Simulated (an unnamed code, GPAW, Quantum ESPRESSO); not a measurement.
# Monolayer H-TaSe2: surface electronic structure, part 2 of 9

Wanted: the bands by layer, the work function or ionisation potential, and valence spectra of monolayer H-TaSe2. The plain 1×1 cell leaves out the charge-density wave that the real sheet forms. Spin–orbit coupling is left out of the bands unless a step names it.

From the literature, measured:
- Band energy, upper non-dispersive band, below Fermi level: 0.3 eV (ARPES; MBE-grown monolayer on bilayer graphene; 10 K; Weak non-dispersive state, seen in the graphene K-point spectrum and overlapping graphene pi bands; charge density wave phase). “Controlling structure and interfacial interaction of monolayer TaSe2 on bilayer graphene”, 2024, pmc:11018566.
- Band energy, first non-dispersive CDW state, below Fermi level: 0.3 eV (ARPES; MBE monolayer on bilayer graphene; Weak non-dispersive feature seen near graphene K point, overlapping graphene pi bands; charge-density-wave phase on a substrate.). “Controlling structure and interfacial interaction of monolayer TaSe2 on bilayer graphene”, 2024, arxiv:2407.19207.

unnamed code, Quantum ESPRESSO 7.5 and GPAW 26.7.0; DFT, PBEsol, plane-wave PAW, default files, scalar-relativistic (the session's first sound run).

So far, work function, upper face (eV): step 3 (relaxing the atoms) 5.42.

### 4. Layer-resolved bands, DOS and potential

The main run: bands along the zone's path, the projected DOS and the planar potential.

The input, input.yaml:

```yaml
crystal:
  lattice:
    - [3.43, 0.0, 0.0]
    - [-1.715, 2.970467135, 0.0]
    - [0.0, 0.0, 18.35544]
  atoms:
    - { symbol: Se, position: [0.3333333333, 0.6666666667, 0.5903840709] }
    - { symbol: Ta, position: [0.0, 0.0, 0.5], spin: -0.6 }
    - { symbol: Se, position: [0.3333333333, 0.6666666667, 0.4096159291] }
magnetization:
  spin_polarized: true
kpoints:
  mp_grid: { grid: [12, 12, 1] }
scf:
  occupations: { method: fermi_dirac, width: 0.02 }
  n_extra_bands: 8
hamiltonian:
  xc: pbesol
  pseudopotentials: { kind: paw }
output:
  forces: true
  write_potential: true
  volumetric_format: []
  efg: { contact_densities: true }
  dos:
    projected: true
    de: 0.05
    e_range: [-30, 12]
    method: { smearing: { sigma: 0.12, scheme: gaussian } }
  eigenstates:
    kpoints:
      - [0.33333333, 0.33333333, 0.0]
      - [0.31666667, 0.31666667, 0.0]
      - [0.3, 0.3, 0.0]
      - [0.28333333, 0.28333333, 0.0]
      - [0.26666667, 0.26666667, 0.0]
      - [0.25, 0.25, 0.0]
      # [... 40 more points ...]
      - [0.36666667, 0.26666667, 0.0]
      - [0.35, 0.3, 0.0]
    e_range: [-8.0, 6.0]
    unfold:
      supercell_matrix: [[1, 0, 0], [0, 1, 0], [0, 0, 1]]
      layers:
        axis: 3
        edges: [0.191697, 0.432212, 0.467312, 0.532688, 0.567788, 0.808303]
```

On the command line:

```sh
> dft run input.yaml --threads 4 --pin off --max-ram 12288MiB --backend cpu --events-out ev --progress --plain --runs-dir out
```

Numbers of over 12 decimals in the logs are rounded to 6 here.

What it wrote:

```text
[...]
Ta: output.efg is read without spin–orbit coupling, which moves field gradients at and beside such atoms by some per cent and up to a factor of two; PAW files take it under magnetization.noncollinear and magnetization.spin_orbit
[...]
Crystal: 3 atoms, lattice volume = 187.018 Å³
Basis set: ecut = 420 eV, 3637 PW (Γ), exchange–correlation on 48×48×250 points (8 copies of the dense FFT grid, shifted against one another)
Bands: 31, of which v1, the nominal top of the filled ones, is band 23 counted from 1 (22 counted from 0)
Symmetry: 12 space group operations
[...]
k-points: 19 of 144 (time reversal used)
[...]
Starting moments: Σ|m| = 0.6 μB on 1 of 3 sites
[...]
SCF iter   1: F=—  HF=-20657.817972 eV  |F-HF|=—  |Δ(HF+E_count)|=         —  Δρ=1.31e-2 (↑1.02e-2 ↓1.31e-2)  dr2=1.13e0  dr2_m=3.29e-2  M=-0.137 μB ∫|m|=0.159 μB  β_m=0.30  ethr=2.48e-3  ⟨swp⟩=1.0  Hψ=7336  notcnv=0
[...]
spin=Collinear: LDOS preconditioning applied to the charge; magnetization (m = ρ↑ − ρ↓) channel mixes plain (no charge-response kernel on spin).
SCF iter   2: F=—  HF=-20657.527368 eV  |F-HF|=—  |Δ(HF+E_count)|=   2.91e-1  Δρ=9.55e-3 (↑7.01e-3 ↓9.55e-3)  dr2=4.63e-1  dr2_m=2.07e-2  M=-0.080 μB ∫|m|=0.111 μB  β_m=0.51  ethr=2.48e-3  ⟨swp⟩=2.4  Hψ=1700  notcnv=0  defer=2
[...]
SCF iter  12: F=-20657.357236 eV  HF=-20657.357236 eV  |F-HF|=2.26e-10  |Δ(HF+E_count)|=   1.22e-9  Δρ=4.67e-8 (↑4.67e-8 ↓4.00e-8)  dr2=3.12e-11  dr2_m=5.08e-13  M=-0.000 μB ∫|m|=0.000 μB  ethr=1.00e-12  ⟨swp⟩=10.9  Hψ=6960  notcnv=0
SCF 1 converged in 12 iterations: F = -20657.357236 eV  dr2 = 3.12e-11
[...]
WARN: the starting moments were not kept: the SCF closed with an absolute magnetisation of 1.6e-6 μB, where they sum to 0.6 μB in size (1 site). That is at most 0.1 of that sum. Measured as dr2_m measures the in/out step, that magnetisation stands 2.5e-13 eV from none, at or under the dr2_threshold of 1.0e-7 eV: it is no larger than a step whose dr2_m would equal this threshold. The system may hold no moment; this SC [...]
[...]
SCF converged after 12 iterations
Magnetization: -0.0000 μB (22.5000 up, 22.5000 down)
Absolute magnetization: 0.0000 μB (∫|ρ↑−ρ↓|, with the PAW one-centre terms)
[...]
Per-site moments (μB) at R_I (Å): [(1.7586241238154986e-7, 1.065660), (-6.63650778848592e-7, 1.065660), (1.7586241214370412e-7, 1.065660)]
Free energy (F): -20657.357236 eV
[...]
Internal energy: -20657.354467 eV  (E = F + TS)
E sigma→0 (E₀):  -20657.355851 eV
Entropy (-TS):   -0.002769 eV (-0.923 meV/atom)
Fermi energy:    0.309130 eV
[...]
--- Forces (eV/Å), atoms counted from 1 ---
  atom   1  Se     0.00000000    -0.00000000     0.08558648
  atom   2  Ta     0.00000000    -0.00000000     0.00000000
  atom   3  Se     0.00000000    -0.00000000    -0.08558648
  max |Σ_I F_I| component: 4.05e-17 eV/Å
--- PAW observables at the nuclei: V_zz in 10²¹ V/m², potentials from the cell's mean, atoms counted from 1 ---
  atom   1  Se V_zz =    -8.178932   η = 0.0000   by run symmetry: allowed
            electrostatic potential = -4702.315569 V   contact ρ = 262399.288181 e/Å³   contact ρ_s (e/Å³): all electrons +0.000001, valence +0.000001
  atom   2  Ta V_zz =   -17.913005   η = 0.0000   by run symmetry: allowed
[...]
atom   3  Se V_zz =    -8.178932   η = 0.0000   by run symmetry: allowed
[...]
--- Band table (eV; the first three rows and the last of 38) ---
  k-point 0 ↑: bands = [... 19 lower, -1.2235, -0.5035, -0.5035, 1.0441, 3.6484, 3.6484, 3.7914, 3.7914, ... 4 higher]
  k-point 1 ↑: bands = [... 19 lower, -1.4670, -0.6721, -0.4829, 0.9794, 3.4629, 3.4843, 3.6941, 3.8478, ... 4 higher]
  k-point 2 ↑: bands = [... 19 lower, -1.3118, -1.0650, -0.6144, 0.7090, 3.1142, 3.4179, 3.4864, 4.3077, ... 4 higher]
  k-point 18 ↓: bands = [... 19 lower, -2.9841, -2.4098, -1.3563, 1.0295, 2.5254, 4.1313, 4.6369, 5.7962, ... 4 higher]
```

Wall time 11 s (4 threads of AMD EPYC 9R14 (Zen 4), shared host); peak memory 0.72 GiB; 40 s of CPU time.

Numbers from this step:

```yaml
free_energy: -20657.3572 eV
energy_at_zero_smearing: -20657.3559 eV
smearing_term_ts: 0.002769 eV
fermi_energy: 0.3091 eV
zero_of_energy: Fermi level
share_of_occupied_states_in_no_projected_shell: 0.011 of the occupied states in the window
dos_at_the_fermi_level: 2.597 states/eV/cell
work_function_upper_face: 5.479 eV
work_function_lower_face: 5.479 eV
```

A(k,E), total, spin up over k along the path and E. Zero: Fermi level.

Values in eV⁻¹, 12 rows by 16 columns, each cell a mean:
```
1.44 1.13 0.51 0.55 0.92 0.88 1.28 1.05 0.88 0.94 0.96 1.11 1.56 1.79 1.68 1.46
0.44 1.25 1.86 1.80 2.12 2.87 3.13 3.09 2.51 2.21 1.96 1.69 1.55 1.41 0.83 0.42
0.84 0.42 0.49 0.80 0.61 0.30 0.22 0.25 0.39 0.42 0.25 0.15 0.12 0.13 0.41 0.84
0.61 0.18 0.11 0.13 0.21 0.56 0.74 0.68 0.33 0.13 0.09 0.08 0.09 0.10 0.20 0.62
0.39 0.80 0.86 0.91 0.91 0.62 0.46 0.50 0.79 0.88 0.66 0.59 0.75 0.85 0.78 0.38
0.27 0.61 0.92 1.11 1.25 1.75 2.00 1.88 1.73 1.65 1.83 1.76 1.53 0.97 0.43 0.26
0.92 0.66 1.02 1.32 1.98 2.21 2.25 2.31 1.81 1.24 1.12 1.10 1.03 1.28 1.11 0.93
1.77 2.05 1.26 1.29 1.06 0.48 0.16 0.24 0.92 1.10 0.64 0.57 0.80 1.07 1.82 1.78
1.54 1.28 1.75 1.54 0.43 0.10 0.08 0.08 0.17 0.98 1.48 1.48 1.31 1.22 1.05 1.49
1.03 0.94 0.63 0.29 0.73 0.80 0.73 0.77 0.81 0.59 0.72 0.84 0.68 0.85 1.09 1.06
0.07 0.07 0.05 0.04 0.05 0.10 0.18 0.14 0.07 0.05 0.06 0.16 0.38 0.24 0.10 0.07
0.03 0.03 0.02 0.02 0.02 0.02 0.03 0.03 0.02 0.02 0.02 0.03 0.04 0.04 0.03 0.03
```
Columns: k along the path (Å⁻¹) from 0 to 2.89; rows upwards: E (eV) from -7.7 to 4.72.

A(k,E), total, spin dn over k along the path and E. Zero: Fermi level.

Ten even steps from '_' (0.02 eV⁻¹) to '@' (4.80 eV⁻¹), each cell a mean:
```
::..________..::..__..::::--..__..::::......::----==--....::
--====--::..____..::::::--::::::::....::::::::--::::--====--
____..--==++====--==##@@@@@@%%++====----==========--..______
__..::::::::--==++==--......::==========::..______..::::..__
::::______......________________________________________::::
____________________________________________________________
..____________________......______________________________..
::::::..________::::::::::::::::::__________________..::::::
______::::::::::..______________..::::..........::::..______
__________..::::::::--======--::......::--------..__________
____..::::::::::::------------====++++++==----::--::....____
::::..__..::::--++++++******++==------::..........--::::::::
......::--::::--------::..::----::....::::::::::::::--......
----====::::--::::::__________::::::..________......::==----
--==----::--..::..______________..::::--::::::::::::::--==--
::....--------..__________________..::------::::::........::
++++==::::::::::..______________..::::::..__......::::--==++
__......________..::::......::::..______::::..__....::::..__
______________________......________________::::::..________
____________________________________________________________
____________________________________________________________
____________________________________________________________
```
Columns: k along the path (Å⁻¹) from 0 to 2.89; rows upwards: E (eV) from -7.7 to 4.72.

A(k,E), top over k along the path and E. Zero: Fermi level.

Ten even steps from '_' (0.01 eV⁻¹) to '@' (2.36 eV⁻¹), each cell a mean:
```
..__________..::..__..--::--::__..::::......::----==::......
::----::..______..::::::--::::::::..__..::::..........----::
______....::--::--==##@@@@@@%%++----::::::::....____________
______......::--====--......::======--::..__________________
____________....____________________________________________
____________________________________________________________
________________________..__________________________________
__....__________..................____________________....__
______............________________......____........________
__________..::--------======----::......::------..__________
__..::------::::::------------====++++++++==----==--::..____
::::::....::::::======++++++==--------::..::::::::==--::::::
......::--::::----::::......::::::....::::::::::::::==::..::
====**++--::--::....__________..::::::________......--++++==
====----::--......______________..::::--::::::::::::::--====
::....--==----..__________________..::--====--::::::......::
**++==--::::::::..______________..::::::......::::::----++**
........________..::::......::::..______::::........::::....
______________________......______________..::::::..________
____________________________________________________________
____________________________________________________________
____________________________________________________________
```
Columns: k along the path (Å⁻¹) from 0 to 2.89; rows upwards: E (eV) from -7.7 to 4.72.

A(k,E), middle over k along the path and E. Zero: Fermi level.

Values in eV⁻¹, 12 rows by 16 columns, each cell a mean:
```
1.43 1.07 0.43 0.38 0.55 0.42 0.58 0.46 0.49 0.59 0.62 0.71 1.07 1.37 1.60 1.45
0.38 1.38 1.93 1.62 1.65 1.94 1.94 1.98 1.81 1.80 1.89 2.04 2.12 1.91 1.01 0.36
1.03 0.46 0.45 0.70 0.46 0.19 0.13 0.15 0.28 0.34 0.24 0.16 0.14 0.15 0.51 1.04
0.76 0.19 0.10 0.10 0.15 0.34 0.42 0.39 0.21 0.09 0.07 0.07 0.07 0.09 0.22 0.78
0.46 0.93 0.91 0.83 0.65 0.34 0.24 0.26 0.51 0.71 0.58 0.50 0.60 0.76 0.85 0.45
0.11 0.20 0.25 0.31 0.40 0.64 0.83 0.74 0.60 0.66 0.83 0.76 0.54 0.32 0.16 0.11
0.28 0.19 0.33 0.54 0.92 1.39 1.62 1.57 1.00 0.54 0.41 0.38 0.35 0.38 0.32 0.29
0.67 0.74 0.42 0.41 0.59 0.35 0.12 0.18 0.60 0.42 0.21 0.27 0.41 0.50 0.69 0.67
0.49 0.48 0.80 0.92 0.28 0.07 0.05 0.06 0.11 0.59 0.69 0.58 0.49 0.45 0.39 0.48
0.25 0.28 0.26 0.18 0.55 0.62 0.57 0.60 0.62 0.43 0.38 0.32 0.22 0.26 0.30 0.26
0.02 0.02 0.02 0.02 0.04 0.08 0.14 0.11 0.05 0.03 0.03 0.06 0.13 0.08 0.03 0.02
0.01 0.01 0.01 0.01 0.01 0.02 0.02 0.02 0.02 0.01 0.01 0.01 0.01 0.01 0.01 0.01
```
Columns: k along the path (Å⁻¹) from 0 to 2.89; rows upwards: E (eV) from -7.7 to 4.72.

Peaks of A(k,E) at the labelled points: for each region the eleven nearest the zero at most, each over 6 % of that point's highest, and the highest may be left out; weight and spread sum the levels within three half widths or 0.3 eV, so near peaks share levels. Peaks of the spectral function, the first 40 of 77 rows:

```csv
point,weight on,E (eV),A (1/eV),weight near the peak,rms spread of levels (eV)
K,total,-4.64,8.452,4,0.027
K,total,-3.8,4.944,2,0
K,total,-3.3,4.993,2,0
K,total,-2.72,4.748,2,0
K,total,-1.66,4.43,2,0
K,total,0.72,4.35,2,0
K,total,2.22,4.371,2,0
K,total,3.82,4.676,2,0
K,total,4.32,4.694,2,0
K,top,-4.64,2.384,1.13,0.027
K,top,-3.8,1.368,0.555,0
K,top,-3.3,1.272,0.488,0
K,top,-2.72,1.777,0.777,0
K,top,-1.66,1.227,0.552,0
K,top,0.72,0.448,0.203,0
K,top,2.22,0.179,0.074,0
K,top,3.82,1.08,0.487,0
K,top,4.32,0.557,0.217,0
K,middle,-4.64,0.948,0.437,0.026
K,middle,-3.8,0.929,0.365,0
K,middle,-3.3,1.545,0.684,0
K,middle,-2.74,0.295,0.073,0
K,middle,-1.66,0.756,0.338,0
K,middle,0.72,2.819,1.308,0
K,middle,2.22,2.724,1.256,0
K,middle,3.82,1.596,0.63,0
K,middle,4.32,2.83,1.262,0
Γ,total,-5.5,4.277,2,0
Γ,total,-1.92,9.219,6,0.186
Γ,total,-1.54,5.738,6,0.186
Γ,total,-0.82,8.875,4,0
Γ,total,0.74,4.436,2,0
Γ,total,3.42,14.04,8,0.072
Γ,total,4.26,4.959,2,0
Γ,top,-5.5,0.965,0.452,0
Γ,top,-1.92,1.385,1.185,0.197
Γ,top,-1.54,1.58,1.185,0.197
Γ,top,-0.82,1.941,0.873,0
Γ,top,0.74,0.858,0.384,0
Γ,top,3.44,3.52,1.988,0.071
```

The DOS has structure finer than the step of the table below, so its rows give means over 1 eV, whole bins alone (the curve runs from -15.9 to 6.03 eV). Peaks (eV: height): total -12.3: 4.51, -2.7: 4.29, -1.5: 6.43, 3.1: 6.06; Se 4p -3.6: 2.64, -2.7: 3.12, -1.5: 4.77, 3.1: 1.72; Ta 5d -0.1: 2.11, 3.1: 3.94, 3.9: 1.96, 4.9: 1.62; Se 4s -12.3: 3.83; Ta 6s -13.5: 0.211, -4.9: 0.263, 4.7: 0.232, 5.2: 0.407.

* holds the states left over by the projection beside any projected weight of its own. DOS against E, zero at the Fermi level; means over each step; values in states/eV/cell:

```csv
E (eV),total,Se 4p,Ta 5d,Se 4s,Ta 6s,Ta 6p*
-15,0,0,0,0,0,0
-14,0.368,0.0105,0.00291,0.244,0.109,0.00124
-13,1.58,0.0478,0.0787,1.30,0.137,0.0140
-12,2.05,0.0285,0.255,1.74,0.0164,0.0107
-11,0,0,0,0,0,0
-10,0,0,0,0,0,0
-9,0,0,0,0,0,0
-8,0,0,0,0,0,0
-7,0,0,0,0,0,0
-6,0.165,0.106,0.0277,0.00624,0.0227,0.00271
-5,1.89,1.16,0.438,0.0776,0.190,0.0285
-4,2.67,1.77,0.632,0.126,0.0922,0.0499
-3,2.15,1.50,0.549,0.0415,0.0204,0.0393
-2,2.49,1.62,0.786,0.0259,0.0115,0.0431
-1,2.68,2.12,0.462,0.0373,0.00680,0.0534
0,1.72,0.387,1.23,0.0177,0.0243,0.0525
1,0.244,0.0553,0.178,0.00299,0.00121,0.00701
2,0.133,0.0257,0.0936,4.9e-4,0.00773,0.00523
3,3.90,1.06,2.54,0.0585,0.0695,0.170
4,2.42,0.690,1.42,0.0820,0.0385,0.194
5,2.24,0.692,0.812,0.0843,0.229,0.422
```

This run's widths, added to any smearing of the DOS itself: Gaussian 0.1 eV, Lorentzian 0.1 eV plus 0.08 an eV of depth. The intensity by binding energy, zero at the Fermi level; values in % of the maximum within 13 eV:

```csv
binding energy (eV),21.2 eV,40.8 eV,1486.7 eV,8047.8 eV,9251.7 eV
-1,1.58,1.61,1.58,1.63,1.51
0,50.6,62.2,40.2,39.3,35.6
1,50.8,39.2,53.2,48.8,44.5
2,54.9,53.8,51.1,48.0,43.6
3,43.8,40.0,43.4,41.8,38.3
4,48.8,44.1,50.8,52.0,48.2
5,34.6,31.7,36.1,38.2,35.6
6,6.02,5.54,6.74,7.54,7.09
7,1.69,1.74,2.35,3.07,2.94
8,0.866,1.09,1.80,2.82,2.75
9,0.541,0.994,2.06,3.72,3.68
10,0.374,1.33,3.33,6.52,6.49
11,0.275,3.03,8.27,16.8,16.8
12,-,13.4,37.1,76.2,76.2
13,-,9.29,32.6,68.9,69.1
14,-,2.86,11.6,25.1,25.2
15,-,1.07,3.83,8.14,8.16
```

Maxima picked by a test of local sharpness, so broad peaks and shoulders can be missing; peaks within 0.45 eV of a curve's cut are left out. Valence peaks, by row:

```csv
photon energy (eV),binding energy (eV),height (% of the maximum within 13 eV),main shell,its share (%)
21.2,4.4,47,Ta 5d,54.59
21.2,3.65,60.58,Ta 5d,53.35
21.2,2.6,69.97,Ta 5d,56.13
21.2,1.45,100,Se 4p,51.84
21.2,0.1,80.91,Ta 5d,88.36
40.8,12.3,16.27,Ta 5d,70.15
40.8,4.45,44.02,Ta 5d,78.83
40.8,3.65,55.95,Ta 5d,77.48
40.8,2.55,66.24,Ta 5d,80.61
40.8,1.45,86.89,Ta 5d,74.07
40.8,0.1,100,Ta 5d,95.82
1487,12.4,48.2,Se 4s,85.18
1487,3.65,61.98,Se 4p,54.84
1487,2.6,66.64,Se 4p,55.46
1487,1.45,100,Se 4p,62.59
1487,0.1,63.96,Ta 5d,80.74
8048,12.4,100,Se 4s,92.2
8048,3.65,63.1,Se 4p,46.35
8048,2.6,62.45,Se 4p,50.93
8048,1.45,93.87,Se 4p,57.38
8048,0.1,62.5,Ta 5d,80.09
9252,12.4,100,Se 4s,92.78
9252,3.65,58.35,Se 4p,45.61
9252,2.6,56.85,Se 4p,50.91
9252,1.45,85.68,Se 4p,57.2
9252,0.1,56.62,Ta 5d,79.47
```

(Continued in part 3 of 9.)

[Logs are printed without paths, hosts, clocks, repeated set-up lines and the standing remarks that a program may print on its own settings, such as how far it seeks lower states.]

[Hosts, paths, dates, database ids (printed as entryN), source tags and the programs' standing remarks are cut or masked in the printed files.]

[Maps of the electrostatic potential energy from the unnamed code leave out the sawtooth potential of an applied field or a dipole correction, so their vacuum need not be flat; work functions include it.]
